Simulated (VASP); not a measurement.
# Diamond at Γ: s- and p-like levels from a nearest-neighbour tight-binding estimate

I want a hand check on the Kohn-Sham levels of diamond at Γ: the depth of the valence band, the height of the first conduction levels, and which of these are s-like or p-like. In diamond these levels lie far apart, so a mistaken symmetry label or a clearly wrong bond length should show up in such an estimate. The gap of diamond is indirect, with the conduction minimum away from Γ, so none of the separations below is the band gap.

## Four levels from two couplings

I start from one s and three p orbitals on each of the two atoms, taken as orthogonal, with hopping only to the four nearest neighbours. At Γ all Bloch phases are equal. The direction cosines of the four tetrahedral bonds sum to zero, and so do the products of two different cosines. The s sums therefore decouple from the p sums, and the three p directions from one another.

The s block has the diagonal elements εₛᵃ and εₛᶜ and the coupling 4Vₛₛ. Each p block has the same form, with the coupling

Eₓₓ = (4/3)Vₚₚσ + (8/3)Vₚₚπ

Each block gives two levels,

E = mean ± √(half difference² + coupling²)

In rising order I expect Γ₁ (bonding s), Γ₂₅′ (bonding p, the valence top), Γ₁₅ (antibonding p) and Γ₂′ (antibonding s). In the general notation of the tables these are Γ₁v, Γ₁₅v, Γ₁₅c and Γ₁c.

For the s-s hopping I borrow the empty lattice. There the bonding s level is the constant wave, and the antibonding one belongs to the ⟨111⟩ plane waves. With a = 4d/√3, matching the separations gives

8|Vₛₛ| = (ħ²/2m₀) · 3(2π/a)²

|Vₛₛ| = (9π²/64) ħ²/(m₀d²)

The same trick cannot supply Eₓₓ. The eight ⟨111⟩ waves contain both p-like triplets as well, so in the empty lattice their separation is zero. I take the coupling from silicon instead and assume that it also scales as d⁻²:

Eₓₓ = Eₓₓ⁰ (d₀/d)²

| quantity | symbol | value | unit | origin |
| --- | --- | --- | --- | --- |
| bond length | d | 1.531 | Å | from the cell |
| s level of C | ε_s^a | −0.5009 | Ha | tabulated LDA level of the free atom (pymatgen's element data) |
| p level of C | ε_p^a | −0.1992 | Ha | tabulated LDA level of the free atom (pymatgen's element data) |
| s level of C | ε_s^c | −0.5009 | Ha | tabulated LDA level of the free atom (pymatgen's element data) |
| p level of C | ε_p^c | −0.1992 | Ha | tabulated LDA level of the free atom (pymatgen's element data) |
| bond length of Si | d_0 | 2.352 | Å | from the cell |
| separation of the threefold conduction and valence levels at Γ in Si | 2E_xx^0 | 2.523 | eV | computed [1] |

[1] Computed: VASP 6.6.1, plane waves and PAW, Kohn-Sham DFT, LDA.

Constants: ħ^2/2m_0 = 3.81 eV Å²; E_h = 27.211 eV.

## The s-like pair

With ħ²/m₀ = 2 × 3.81 eV Å²,

4|Vₛₛ| = 4 × (9π²/64) × 2 × 3.81/1.531² = 18.05 eV

Both atoms are carbon, so the half difference of the s levels vanishes:

δₛ = [(−0.5009) − (−0.5009)] × 27.211/2 = 0 eV

Γ₁c − Γ₁v = 2√(0² + 18.05²) = 36.10 eV

## The p-like pair

The silicon separation is 2Eₓₓ⁰, so half of it enters:

Eₓₓ = (2.523/2) × (2.352/1.531)² = 2.977 eV

δₚ = [(−0.1992) − (−0.1992)] × 27.211/2 = 0 eV

Γ₁₅c − Γ₁₅v = 2√(0² + 2.977²) = 5.954 eV

The polarity of the valence top is zero, as it must be when the two atoms share each state equally:

αₚ = δₚ/[(Γ₁₅c − Γ₁₅v)/2] = 0/(5.954/2) = 0

## Placing one pair against the other

Only here do the free-atom levels matter. The distance between the centres of the p and s pairs is

[(−0.1992) + (−0.1992) + 0.5009 + 0.5009] × 27.211/2 = 0.6034 × 27.211/2 = 8.210 eV

The valence width runs from the bonding s level to the bonding p level:

W = 8.210 − 5.954/2 + 36.10/2 = 23.28 eV

The s-like conduction level then lies above the valence top by

E₀ = 36.10 − 23.28 = 12.82 eV

As a cruder alternative for the width, I fill a free-electron sphere with eight electrons per primitive cell, whose volume is a³/4:

a = 4 × 1.531/√3 = 3.536 Å

a³/4 = 44.20/4 = 11.05 Å³

E_F = 3.81 × (3π² × 8/11.05)^(2/3) = 29.40 eV

| step | symbol | value | unit |
| --- | --- | --- | --- |
| four times the s-s hopping | 4∣V_ss∣ | 18.05 | eV |
| half the difference of the s levels | δ_s | 0 | eV |
| separation of the two s-like levels | Γ_1c - Γ_1v | 36.10 | eV |
| p-p coupling | E_xx | 2.977 | eV |
| half the difference of the p levels | δ_p | 0 | eV |
| separation of the two p-like levels | Γ_15c - Γ_15v | 5.954 | eV |
| valence width at Γ | W | 23.28 | eV |
| s-like conduction level above the valence top | E_0 | 12.82 | eV |
| free-electron width for eight electrons a cell | E_F | 29.40 | eV |
| polarity of the p-like valence top | α_p | 0 | – |

## Against the Kohn-Sham bands

| quantity | estimate | reference | unit | estimate less reference |
| --- | --- | --- | --- | --- |
| separation of the s-like levels, against the Kohn-Sham bands | 36.10 | 35.83 (a) | eV | +0.27 (+0.8 %) |
| separation of the p-like levels | 5.954 | 5.620 (a) | eV | +0.33 (+5.9 %) |
| valence width, tight binding | 23.28 | 21.67 (a) | eV | +1.6 (+7.4 %) |
| valence width, free electrons | 29.40 | 21.67 (a) | eV | +7.73 (+36 %) |
| s-like conduction level | 12.82 | 14.16 (a) | eV | −1.3 |

(a) Full calculation, as in [1].

The reference is an LDA plane-wave calculation, not a measurement. Its conduction levels lie too low against experiment, and my p-p coupling inherits this through silicon. The p-like separation is thus an estimate of the LDA value only.

**The s-like separation** comes out 0.8 % high, which flatters the model. Since δₛ is zero, the number is simply the empty-lattice energy of the ⟨111⟩ waves. That same energy belongs to the valence top in the empty lattice, yet the full calculation puts the valence top only 21.67 eV above the bottom, some 14 eV lower. A crystal potential this strong leaves the s-like separation almost unchanged only because its effects on that pair cancel.

**The p-like separation** is 5.9 % too large. The silicon value is an input, so what is tested is the scaling between the two crystals. An exponent of about 1.9 in place of 2 would remove the miss. The assumed law thus holds roughly over this one step, which is no derivation of it. The two cells are also not on the same footing: in LDA the diamond cell is almost free of stress, while the silicon cell is held stretched. I therefore would not read the exponent more finely than this.

**The valence width** is 1.6 eV too large, and here the comparison itself locates the error. Half the miss of each separation enters W: about +0.14 eV from the s pair and −0.17 eV from the p pair. These cancel, so within the model the whole excess sits in the distance between the s and p centres, which the free-atom levels make too large. The s-like conduction level is too low by 1.3 eV for the same reason, because E₀ is the s-like separation less W.

The model leaves out the overlap between orbitals, second neighbours, excited orbitals and the change of potential from free atom to crystal. All of these can shift the two centres. The comparison shows their joint effect, which brings the centres closer by about 1.6 eV, but it does not separate one cause from another.

**The free-electron sphere** misses the width by 36 %. It leaves out the potential that pulls the bonding p levels down, and in diamond that is no small correction.

So the model gives the right order of levels at Γ: measured from the valence top, the s-like bottom at −23.28 eV, the p-like conduction level at 5.954 eV and the s-like one at 12.82 eV. The two conduction levels are 12.82 − 5.954 = 6.87 eV apart, well beyond the 1.6 eV by which the centres are misplaced, so in diamond I would trust the model to catch a swap of their labels or an error of several eV. Where the two levels lie closer together than the error in the centres, it cannot decide their order. I would not carry it away from Γ to find the indirect gap, where the missing excited orbitals and second neighbours matter more.

## The same matching in silicon

The separation of the two s-like levels in silicon follows from the same matching, with only the bond length changed. It comes to about 15 eV, and the full LDA bands of silicon agree with it to about 1 %. The cancellation found in diamond thus survives in a crystal with longer bonds and a different core.

This tests the separation only, not the place of the s pair against the p pair. In the LDA bands of silicon the s-like conduction level lies above the p-like one, but by less than the 1.6 eV error of the centres in diamond. An error of that size and sign in silicon would put the s-like level below the p-like one and so reverse the labels. I would not use the model to assign these two levels in silicon.

Wall times in the study that this comes from, which may hold more runs than are used here (VASP, LDA, 2 atoms), on shared hosts:

| run | formula | k-mesh | cutoff | hardware | runs | wall time |
| --- | --- | --- | --- | --- | --- | --- |
| cell relaxation | C | 10×10×10 | 520 eV | 4 MPI ranks of Intel Xeon 6975P-C (Granite Rapids) | 2 | 1.8 to 2.8 s each |
| SCF and bands | C | 10×10×10 | 460 eV | 4 MPI ranks of Intel Xeon 6975P-C (Granite Rapids) | 1 | 2.8 s |
| relaxation of atoms | Si | 8×8×8 | 350 eV | 8 MPI ranks of AMD EPYC 7R43 (Zen 3) | 1 | 2 s |
| SCF and bands | Si | 8×8×8 | 350 eV | 8 MPI ranks of AMD EPYC 7R43 (Zen 3) | 1 | 5.2 s |

[Starting structures of one or more of these runs were taken from the Crystallography Open Database.]
